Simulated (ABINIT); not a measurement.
# NaHO (R3m): G0W0 in ABINIT against the wavefunction cutoff in GW, part 2 of 2

Aim: move the wavefunction cutoff in GW of a G0W0 run on NaHO (R3m) over a wide range.

ABINIT 10.8.3; LDA and many-body steps on it, plane waves. Known limits of the many-body steps: not at the basis limit; coarse k mesh.

So far. Step 2 (Screening, 4×4×4 mesh, 21 bands, screening to 106.1 eV): Local fields lower ε∞ by 8 %. On a Γ-centred mesh this coarse the value itself is usually too large, while a short band sum pulls it down. Step 5 (19 Ha): The gap on the mesh goes from 3.07 eV to 6.02 eV, a correction of +2.94 eV.

## Step 7: 28.5 Ha

This step: G0W0 on LDA, plane waves, norm-conserving pseudopotentials.

Input file run.abi:

```
acell 3*1.0 Angstrom
rprim 
  1.905653384186 1.100229494321 2.540512334809
  -1.905653384186 1.100229494321 2.540512334809
  -0.000000000000 -2.200458988704 2.540512334782
ntypat 3
znucl 11 1 8
natom 3
typat 1 2 3
xred 
  0.014030000000 0.014030000000 0.014030000000
  0.613306000000 0.613306000000 0.613306000000
  0.485869000000 0.485869000000 0.485869000000
pp_dirpath "pseudos"
pseudos "Na.upf, H.upf, O.upf"
ecut 38
ngkpt 4 4 4
nshiftk 1
shiftk 0 0 0
kptopt 1
chksymbreak 0
istwfk *1
occopt 1
irdwfk 1
optdriver 4
nband 21
gwcalctyp 0
ecutsigx 28.5
symsigma 1
nkptgw 1
kptgw 
  0.0000000000 0.0000000000 0.0000000000
bdgw 
  7 11
ecuteps 3.9
irdscr 1
ppmodel 1
ecutwfn 28.5
indata_prefix "in"
outdata_prefix "out"
tmpdata_prefix "tmp"
```

Command:

```console
$ OMP_NUM_THREADS=1 mpirun -n 4 abinit run.abi > log
```

Output:

```text
.Version 10.8.3 of ABINIT. v10.8.2 released Aug 2026.

 Symmetries : space group R3 m (#160); Bravais hR (rhombohedral)
[... echo of the input left out ...]
== DATASET  1 ==================================================================
-   mpi_nproc: 4, omp_nthreads: 1 (-1 if OMP is not activated)

--- !DatasetInfo
iteration_state: {dtset: 1, }
dimensions: {natom: 3, nkpt: 13, mband: 21, nsppol: 1, nspinor: 1, nspden: 1, mpw: 1601, }
cutoff_energies: {ecut:  28.5, pawecutdg:  -1.0, }
[...]
9   2.373 -10.277  -5.717  -2.420   0.865  -0.156  -8.426   1.851   4.223
       10  12.151  -7.751  -2.330  -2.863   0.865  -0.156  -5.538   2.213  14.364
       11  12.151  -7.751  -2.330  -2.863   0.865  -0.156  -5.538   2.213  14.364

== END DATASET(S) ==============================================================
================================================================================

 -outvars: echo values of variables after computation  --------
           etotal      0.0000000000E+00
            nband          21
             nkpt          13
          spgroup         160
 [... the other variables as echoed above ...]

 Calculation completed.
```

It took 3.4 s on 4 MPI ranks of Arm Neoverse N1, shared host; peak memory 0.32 GiB; 13 s of CPU time.

This step gave:

- G0W0 gap on the points computed: 6.042 eV
- starting gap on the mesh: 3.075 eV
- k of the valence top: 0, 0, 0
- k of the conduction bottom: 0, 0, 0
- least direct G0W0 gap on the computed points: 6.042 eV

Against the run before, the gap moves by +0.027 eV.

## Step 8: Screening, 4×4×4 mesh, 21 bands, screening to 106.1 eV

This step: RPA screening on LDA, plane waves, norm-conserving pseudopotentials.

run.abi, as its differences from that of step 7:

```diff
@@ -24,16 +24,8 @@
 irdwfk 1
-optdriver 4
+optdriver 3
 nband 21
-gwcalctyp 0
-ecutsigx 28.5
-symsigma 1
-nkptgw 1
-kptgw 
-  0.0000000000 0.0000000000 0.0000000000
-bdgw 
-  7 11
 ecuteps 3.9
-irdscr 1
-ppmodel 1
-ecutwfn 28.5
+inclvkb 2
+awtr 1
+symchi 1
 indata_prefix "in"
```

Output:

```text
.Version 10.8.3 of ABINIT. v10.8.2 released Aug 2026.

 Symmetries : space group R3 m (#160); Bravais hR (rhombohedral)
[... echo of the input left out ...]
== DATASET  1 ==================================================================
-   mpi_nproc: 4, omp_nthreads: 1 (-1 if OMP is not activated)

--- !DatasetInfo
iteration_state: {dtset: 1, }
dimensions: {natom: 3, nkpt: 13, mband: 21, nsppol: 1, nspinor: 1, nspden: 1, mpw: 2428, }
cutoff_energies: {ecut:  38.0, pawecutdg:  -1.0, }
[...]
--------------------------------------------------------------------------------
[... chi0 elements left out ...]
 For q-point:  0.000010 0.000020 0.000030
  dielectric constant =   2.3347
  dielectric constant without local fields =   2.5317

  Average fulfillment of the sum rule on Im[epsilon] for q-point    1 :     16.81  [%]
[... wings left out ...]
  q-point number  2        q = ( 0.250000, 0.000000, 0.000000) [r.l.u.]
--------------------------------------------------------------------------------
[... chi0 elements left out ...]
  Average fulfillment of the sum rule on Im[epsilon] for q-point    2 :     33.66  [%]

 [... 11 further q-points ...]
```

Wall time 11 s (4 MPI ranks); peak memory 0.42 GiB; 44 s of CPU time.

This step gave:

| Item | Value |
| --- | --- |
| ε∞ with local fields, on this mesh, along the program's q direction | 2.335 |
| the same without local fields | 2.532 |
| plasma frequency | 26.27 eV |
| plane waves in the screening matrix | 77 |

## Step 9: 38 Ha

This step: G0W0 on LDA, plane waves, norm-conserving pseudopotentials.

run.abi, as its differences from that of step 8:

```diff
@@ -24,8 +24,15 @@
 irdwfk 1
-optdriver 3
+optdriver 4
 nband 21
+gwcalctyp 0
+ecutsigx 38
+symsigma 1
+nkptgw 1
+kptgw 
+  0.0000000000 0.0000000000 0.0000000000
+bdgw 
+  7 11
 ecuteps 3.9
-inclvkb 2
-awtr 1
-symchi 1
+irdscr 1
+ppmodel 1
 indata_prefix "in"
```

Output:

```text
.Version 10.8.3 of ABINIT. v10.8.2 released Aug 2026.

 Symmetries : space group R3 m (#160); Bravais hR (rhombohedral)
[... echo of the input left out ...]
== DATASET  1 ==================================================================
-   mpi_nproc: 4, omp_nthreads: 1 (-1 if OMP is not activated)

--- !DatasetInfo
iteration_state: {dtset: 1, }
dimensions: {natom: 3, nkpt: 13, mband: 21, nsppol: 1, nspinor: 1, nspden: 1, mpw: 2428, }
cutoff_energies: {ecut:  38.0, pawecutdg:  -1.0, }
[...]
9   2.373 -10.279  -5.721  -2.419   0.865  -0.156  -8.430   1.850   4.222
       10  12.151  -7.750  -2.331  -2.857   0.864  -0.157  -5.536   2.215  14.366
       11  12.151  -7.750  -2.331  -2.857   0.864  -0.157  -5.536   2.215  14.366

== END DATASET(S) ==============================================================
================================================================================

 -outvars: echo values of variables after computation  --------
           etotal      0.0000000000E+00
            nband          21
             nkpt          13
          spgroup         160
 [... the other variables as echoed above ...]

 Calculation completed.
```

Wall time 4 s (4 MPI ranks); peak memory 0.4 GiB; 15 s of CPU time.

Numbers from this step:

| Quantity | Value |
| --- | --- |
| G0W0 gap on the points computed | 6.050 eV |
| starting gap on the mesh | 3.075 eV |
| k of the valence top | 0, 0, 0 |
| k of the conduction bottom | 0, 0, 0 |
| least direct G0W0 gap on the computed points | 6.050 eV |

Against the run before, the gap moves by +0.008 eV.

## Step 10: The runs together

Times are wall times on 4 MPI ranks of Arm Neoverse N1, shared host, good to a factor of about two. A run's time includes the screening step that it read.

| run | mesh | bands | screening cutoff (eV) | DFT gap (eV) | gap on the mesh (eV) | direct (eV) | ε∞ used | time |
| --- | --- | --- | --- | --- | --- | --- | --- | --- |
| 11.4 Ha | 4×4×4 | 21 | 106.1 | 3.075 | 5.950 | 5.950 | 2.45 | 7 s |
| 19 Ha | 4×4×4 | 21 | 106.1 | 3.075 | 6.015 | 6.015 | 2.36 | 8.8 s |
| 28.5 Ha | 4×4×4 | 21 | 106.1 | 3.075 | 6.042 | 6.042 | 2.34 | 13 s |
| 38 Ha | 4×4×4 | 21 | 106.1 | 3.075 | 6.050 | 6.050 | 2.33 | 15 s |

## Step 11: What came out

```yaml
11p4_ha: 5.950 eV
19_ha: 6.015 eV
28p5_ha: 6.042 eV
38_ha: 6.050 eV
known_limits: not at the basis limit; coarse k mesh
```

In words: The setting moved: wavefunction cutoff in GW. From 11.4 Ha to 38 Ha the gap moves by +0.10 eV, for 2.2 times the time. It holds to 0.03 eV from 28.5 Ha on. Bands and screening cutoff are coupled, so a series along one setting does not show full convergence. The exchange cutoff follows the wavefunction cutoff here. Bands and cutoff are finite, so the gap is not at the basis limit. The miss can reach some tenths of an eV and take either sign; the mesh is an error of its own. In the G0W0 runs levels were corrected at 1 k point alone, so a gap called «on the mesh» is the least over those, and an edge elsewhere would be missed. The 4×4×4 mesh is coarse for this cell, which bears on the long-range parts of exchange and screening.

[Paths, hosts, dates, memory and timing lines, banners, echoed tables and standing remarks are left out of the program output.]

[Logs are printed without paths, hosts, clocks, repeated set-up lines and the standing remarks that a program may print on its own settings, such as how far it seeks lower states.]

[Runs of the session that timed out or met a known fault of the program may be left out.]

[Hosts, paths, dates, database ids (printed as entryN), source tags and the programs' standing remarks are cut or masked in the printed files.]

[G0W0 gaps are taken among the corrected bands and points alone; a level outside them can change the order at an edge.]

[Where the unnamed code stands beside ABINIT at settings called matched, ABINIT's density can come from a denser mesh and the files from another edition; pairs whose starting gaps differed by over 0.03 eV were left out, so agreement reads better than it is.]
